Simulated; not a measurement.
## From PBE to G0W0: AlAs (F-43m)

Wanted: the gap of AlAs (F-43m) with a many-body correction, and the time that it takes.

Calculated with an electronic-structure code; PBE, then G0W0 on it, plane waves, PAW.

**Experimental background.**

- Gap 3.018 eV: lowest direct gap at Gamma; earlier measurement quoted from literature, technique not stated; 300 K; bulk crystal (pure AlAs, literature value used as model input) (quoted in “Simultaneous Measurement of Mid-Infrared Refractive Indices in Thin-Film Heterostructures: Methodology and Results for GaAs/AlGaAs”, 2023, arxiv:2301.08293).

### Step 1. The starting structure

Symmetry: F-43m, No. 216, cubic system. The conventional cell has a = 5.661 Å, b = 5.661 Å, c = 5.661 Å, α = 90.00°, β = 90.00°, γ = 90.00°. Al has 4 As at 2.45 Å nearest. As has 4 Al at 2.45 Å nearest. Farther neighbours are not listed.

The cell and positions come from the Crystallography Open Database and are kept as given unless a step says otherwise.

### Step 2. Bands along the symmetry lines

Levels along a band path and on the mesh show where this functional puts the band edges.

This step: DFT, PBE, plane waves, PAW; PAW set soft_1.

Input file input.yaml:

```yaml
crystal:
  lattice:
    - [0.0, 2.8304, 2.8304]
    - [2.8304, 0.0, 2.8304]
    - [2.8304, 2.8304, 0.0]
  atoms:
    - { symbol: Al, position: [0.0, 0.0, 0.0] }
    - { symbol: As, position: [0.25, 0.25, 0.25] }
kpoints:
  mp_grid: { grid: [8, 8, 8] }
  band_path:
    path:
      - [[0.0, 0.0, 0.0], [-0.5, -0.5, 0.0], [-0.375, -0.375, 0.25]]
      - [[-0.375, 0.0, 0.375], [0.0, 0.0, 0.0], [0.0, 0.0, 0.5], [-0.5, -0.25, 0.25], [-0.5, -0.5, 0.0]]
    npoints: 10
hamiltonian:
  xc: pbe
  pseudopotentials: { kind: paw, paw: { folder: soft_1 } }
scf:
  occupations: { method: fermi_dirac, width: 0.02 }
  n_extra_bands: 4
output:
  eigenvalues: true
  write_density: true
  write_potential: true
  elf: true
  volumetric_format: npy
```

The run is started by

```
> dft run input.yaml --threads 3 --pin off --max-ram 92160MiB --backend cuda --events-out ev --progress --plain --runs-dir out --devices 1 --max-vram 13GiB
```

Numbers of over 12 decimals in the logs are rounded to 6 here.

The log of the run:

```text
scf.n_extra_bands = 4 over 9 filled bands (N_el = 18.0): the run solves 13 bands
GPUs: using 1 of 1 available (devices: 1).
Engine: dft, x86_64-unknown-linux-gnu
Pseudopotentials: kind: paw
Pseudopotential: Al, paw, valence charge 3, recommended cutoff 420 eV (normal), soft_1/Al.paw
Pseudopotential: As, paw, valence charge 15, recommended cutoff 420 eV (normal), soft_1/As.paw
Functional definition: PBE
  parameter kappa = 0.804
  parameter beta = 0.066725
  exchange = pbe_x(kappa = kappa, mu = beta*pi^2/3)
  correlation = pbe_c(beta = beta)
device memory: the entry about to start is reckoned to put 0.7 GiB on a device that reports 52.3 GiB free (of which the cap on the GPU budget leaves the run 13.0 GiB)
GPU FFT provider: cuFFT
GPU libraries: cuBLAS 13.8.2, cuFFT 12.4.0, cuSOLVER 12.3.4
Crystal: 2 atoms, lattice volume = 45.350 Å³
Basis set: ecut = 420 eV, 893 PW (Γ)
Bands: 13, of which v1, the nominal top of the filled ones, is band 9 counted from 1 (8 counted from 0)
Symmetry: 24 space group operations
Space group: F-43m (ITA 216), of the structure as read, at distance tolerance 3.6e-5 Å
k-points: 29 of 512 (time reversal used)
Non-local potential: Al, projectors of the file, l = 0: 2, l = 1: 2, l = 2: 1
Non-local potential: As, projectors of the file, l = 0: 2, l = 1: 2, l = 2: 3, l = 3: 1
PAW form: soft (Blöchl's): semilocal exchange-correlation on the pseudo side does not see the compensation charge
PAW one-centre angular grid: Al, 110 points (default); XC on 64 Gauss nodes
PAW one-centre angular grid: As, 590 points (default); XC on 64 Gauss nodes
Initial density: superposition of atomic densities (chi_scale 0.1, normalization cell, long waves kept (reshape's long-wave potential 0.00 eV rms))
Initial wavefunctions: pseudopotential atomic-orbital guess
GPU buffer pool allocated for 19683 grid points (all kernels)
GPU transforms: local potential and band sums: pruned to the plane-wave sphere, on 25×27×27
Functional: x = pbe(κ = 0.804, μ = 0.219515), c = pbe(β = 0.066725)
SCF iter   1: F=—  HF=-5394.738548 eV  |F-HF|=—  |Δ(HF+E_count)|=         —  Δρ=3.65e-2  dr2=6.78e-1  ethr=3.10e-3  ⟨swp⟩=5.6  Hψ=2260  notcnv=0
preconditioner: auto → none  [insulator: Δε(μ)=1.808 eV  Ē_g=10.102 eV  σ=0.020 eV  W_gap=1.00  n_scr=14 (ndim 8)  ℏωp=15.6 eV  f_vac=0.000  D(μ)=0.00/eV (n_scr^D=0)  ε∞_Penn≈3.4]
SCF iter   2: F=—  HF=-5394.621595 eV  |F-HF|=—  |Δ(HF+E_count)|=   1.17e-1  Δρ=1.68e-2  dr2=9.49e-2  ethr=3.10e-3  ⟨swp⟩=2.1  Hψ=737  notcnv=0
SCF iter   3: F=—  HF=-5394.612653 eV  |F-HF|=—  |Δ(HF+E_count)|=   8.94e-3  Δρ=4.21e-3  dr2=9.23e-3  ethr=5.27e-4  ⟨swp⟩=3.0  Hψ=754  notcnv=0
SCF iter   4: F=—  HF=-5394.609956 eV  |F-HF|=—  |Δ(HF+E_count)|=   2.70e-3  Δρ=8.26e-4  dr2=1.62e-4  ethr=5.13e-5  ⟨swp⟩=2.1  Hψ=756  notcnv=0
SCF iter   5: F=—  HF=-5394.609990 eV  |F-HF|=—  |Δ(HF+E_count)|=   3.36e-5  Δρ=1.99e-4  dr2=7.13e-6  ethr=9.00e-7  ⟨swp⟩=2.7  Hψ=493  notcnv=0
SCF iter   6: F=—  HF=-5394.610024 eV  |F-HF|=—  |Δ(HF+E_count)|=   3.38e-5  Δρ=2.34e-5  dr2=1.28e-7  ethr=3.96e-8  ⟨swp⟩=2.2  Hψ=491  notcnv=0
SCF iter   7: F=-5394.610024 eV  HF=-5394.610024 eV  |F-HF|=8.55e-11  |Δ(HF+E_count)|=   1.91e-7  Δρ=1.76e-6  dr2=1.61e-9  ethr=5.56e-10  ⟨swp⟩=3.7  Hψ=1393  notcnv=0
SCF 1 converged in 7 iterations: F = -5394.610024 eV  dr2 = 1.61e-9
  greatest PAW one-centre occupation: 0.999 electrons in one spin orbital (limit 2), on the As atom at site 1 (counted from 0), in its partial waves of l = 2
device memory: the entry about to start is reckoned to put 0.8 GiB on a device that reports 49.9 GiB free (of which the cap on the GPU budget leaves the run 13.0 GiB)
NSCF: frozen V_eff on 62 k-points, pencils in batches of 32, up to order 60
SCF converged after 7 iterations
Free energy (F): -5394.610024 eV
Harris-Foulkes:  -5394.610024 eV  (|F-HF|=8.55e-11)
Internal energy: -5394.610024 eV  (E = F + TS)
E sigma→0 (E₀):  -5394.610024 eV
Fermi energy:    6.832437 eV
--- Per-component energies (eV) ---
  E_band       = -271.021119
  E_kinetic    = 120.975765
  E_local      = -2379.862604  (includes V_loc(G=0)·N_el)
  E_nonlocal   = -383.149575
  E_hartree    = 1295.111535
  E_xc         = -108.371057
  E_vxc        = -103.281773  (∫ρ·V_xc dr)
  E_paw        = -2482.978025  (= ΣΔE_a)
  E_vpaw       = -115.924204  (= ΣTr[D̂ρ^β])
  E_aug_tail   = -0.000005  (compensation charges beyond the density's cutoff)
  E_ewald      = -1456.336059
  E_smearing   = -0.000000  (= −TS)
  E_closure    = 0.000000  (closes the sum)
  Σ components = -5394.610024   (vs F -5394.610024, Δ=0.00e0)
--- Band table (eV; the first three rows and the last of 29) ---
  k-point 0: bands = [... 5 lower, -5.7517, 6.1098, 6.1098, 6.1098, 8.1662, 10.4135, 10.4135, 10.4135]
  k-point 1: bands = [... 5 lower, -5.5992, 4.6870, 5.9498, 5.9498, 8.9120, 10.6947, 10.6947, 10.8166]
  k-point 2: bands = [... 5 lower, -5.1762, 2.7319, 5.6336, 5.6336, 8.7349, 11.0344, 11.0344, 12.5668]
  k-point 28: bands = [... 5 lower, -3.7583, 1.0346, 2.9419, 3.2974, 10.4384, 11.7611, 11.8253, 12.1765]
```

It took 16 s on 1 × NVIDIA H100 80GB HBM3 (shared by 6 runs) with 3 threads of AMD EPYC 7R13 (Zen 3), shared host; peak memory 0.9 GiB; 2.5 s of CPU time.

Numbers from this step:

- filled bands: 9
- gap: 1.445 eV
- valence top at: Γ
- conduction bottom at: X
- least direct gap: 2.056 eV

Over mesh and path the gap is 1.445 eV, from k = Γ to k = (-0.500, -0.500, 0.000). The least direct gap found is 2.056 eV, at k = Γ.

The electronic bands at the labelled points (eV, zero at the top of the highest nominally filled band):

```csv
point,band 6,band 7,band 8,band 9,band 10,band 11,band 12,band 13
Γ,-11.86,0.00,0.00,0.00,2.06,4.30,4.30,4.30
halfway,-11.09,-3.21,-1.34,-1.34,2.60,3.78,6.85,6.85
X,-9.90,-5.42,-2.17,-2.17,1.45,2.30,10.33,10.33
halfway,-9.89,-5.34,-2.71,-2.07,1.80,3.03,9.53,9.59
U,-9.93,-5.16,-3.40,-1.79,2.25,4.98,8.18,8.33
jump to K,-9.93,-5.16,-3.40,-1.79,2.25,4.98,8.18,8.33
halfway,-11.02,-3.68,-1.99,-0.46,3.72,4.97,5.19,5.93
Γ,-11.86,0.00,0.00,0.00,2.06,4.30,4.30,4.30
halfway,-11.29,-3.38,-0.48,-0.48,2.63,4.92,4.92,6.46
L,-10.45,-5.56,-0.82,-0.82,2.15,4.69,4.69,7.76
halfway,-10.19,-5.25,-2.68,-1.53,3.68,4.26,6.69,7.65
W,-9.87,-5.08,-3.17,-2.81,4.33,5.65,5.72,6.07
halfway,-9.88,-5.27,-2.68,-2.53,2.50,3.41,8.13,8.86
X,-9.90,-5.42,-2.17,-2.17,1.45,2.30,10.33,10.33
```

The electronic bands as a text plot (rows in eV, shown from -8.0 to 4.3 only):

```
    4.0 |+++ ++                     ++++             +++++ +++
    3.5 |   +  ++       +    +++++++                 ++     +
    3.0 |  + ++  +     +    +       +     ++        +        ++
    2.5 | +    +  +++++    +         +  ++  +++   ++           ++
    2.0 |+      ++     ++++           ++       +++            +
    1.5 |         +++++                                        ++
    1.0 |
    0.5 |
   -0.1 |**                      **********
   -0.6 | ***                  **   **  *  *******
   -1.1 |  * **             ***   ***    *        ****
   -1.6 |   *  **         **     *        *        ** **
   -2.1 |        *********      * **                 *  *      **
   -2.6 |    **        *       *           *          *  ******
   -3.1 |      *        **  ***  *          *          ******
   -3.6 |       *         **    *
   -4.2 |                      *             *
   -4.7 |        *          ***               *
   -5.2 |         **********                   *    *************
   -5.7 |                                       ****
   -6.2 |
   -6.7 |
   -7.2 |
   -7.7 |
         Γ           X  U|K            Γ         L        W     X
```

Electrostatic potential energy in the ac plane of a cell with a along [110], b along [-110] and c along [001] of the cube at fractional y = 0.000, with atoms of Al and As within 0.2 Å of it. With pseudopotentials it is smooth inside the atoms' cores, unlike the true potential.

Ten even steps from '_' (-9 eV) to '@' (21 eV), each cell a mean:
```
**..__--==--====::__==**..__--==--====::__==
____::::______..--..______::::______..--..__
::----__::##++__::--::::----__::##++__::--::
++++--__**@@@@....==++++++--__**@@@@....==++
**++==__::##++__::++****++==__::##++__::++**
****++--______..==++******++--______..==++**
******++==----++++**********++==----++++****
********++++++++**************++++++++******
********************************************
********************************************
++++**************++++++++**************++++
====++++******++++++======++++******++++++==
__..==++++****++==::..__..==++++****++==::..
::__..==++**++++--__..::__..==++**++++--__..
@@::__==++++++==::__**@@::__==++++++==::__**
```
Columns run along a (8.0 Å; values clipped at the 3rd and 97th percentile), rows up along c (5.7 Å), edges of the conventional cell, whose origin can differ from the input's. Atoms in or near the plane, at fractional coordinates: Al at (0.50, 0.00), Al at (0.00, 0.00), As at (0.75, 0.75), As at (0.25, 0.75).

ELF in the ac plane of a cell with a along [110], b along [-110] and c along [001] of the cube at fractional y = 0.000, with atoms of Al and As within 0.2 Å of it. It is the smooth field of the valence electrons, not physical close to the nuclei.

Ten even steps from '0' (0.01) to '9' (0.90), each cell a mean:
```
1389877896113898778961
2799767899427997678994
4898523799648985237996
3687301577436873015774
1366423565213664235652
0146666653001466666530
0025677631000256776310
0002455310000024553100
0000121000000001210000
0000000000000000000000
1100000001111000000011
3310000012333100000123
3321000123333210001233
0123212231001232122310
3046655652130466556521
```
Columns run along a (8.0 Å), rows up along c (5.7 Å), edges of the conventional cell, whose origin can differ from the input's. Atoms in or near the plane, at fractional coordinates: Al at (0.50, 0.00), Al at (0.00, 0.00), As at (0.75, 0.75), As at (0.25, 0.75).

[end of part 1 of 2]

[Paths, hosts, dates, memory and timing lines, banners, echoed tables and standing remarks are left out of the program output.]

[Logs are printed without paths, hosts, clocks, repeated set-up lines and the standing remarks that a program may print on its own settings, such as how far it seeks lower states.]

[Runs of the session that timed out or met a known fault of the program may be left out.]

[Cells called generated may have been cut or substituted from an entry of the Crystallography Open Database or the Materials Project.]

[Hosts, paths, dates, database ids (printed as entryN), source tags and the programs' standing remarks are cut or masked in the printed files.]

[Where an RPA ε∞ is given, it is that of the G0W0 mesh and is not shown converged in it. Names of k-points follow the symmetry that the program found, which can be lower than the space group named. Band edges on a path are those of the sampled points; other points can move an edge, and change direct to indirect where valleys lie close.]

[Hybrid gaps are those of their k-mesh and are not shown converged in it.]
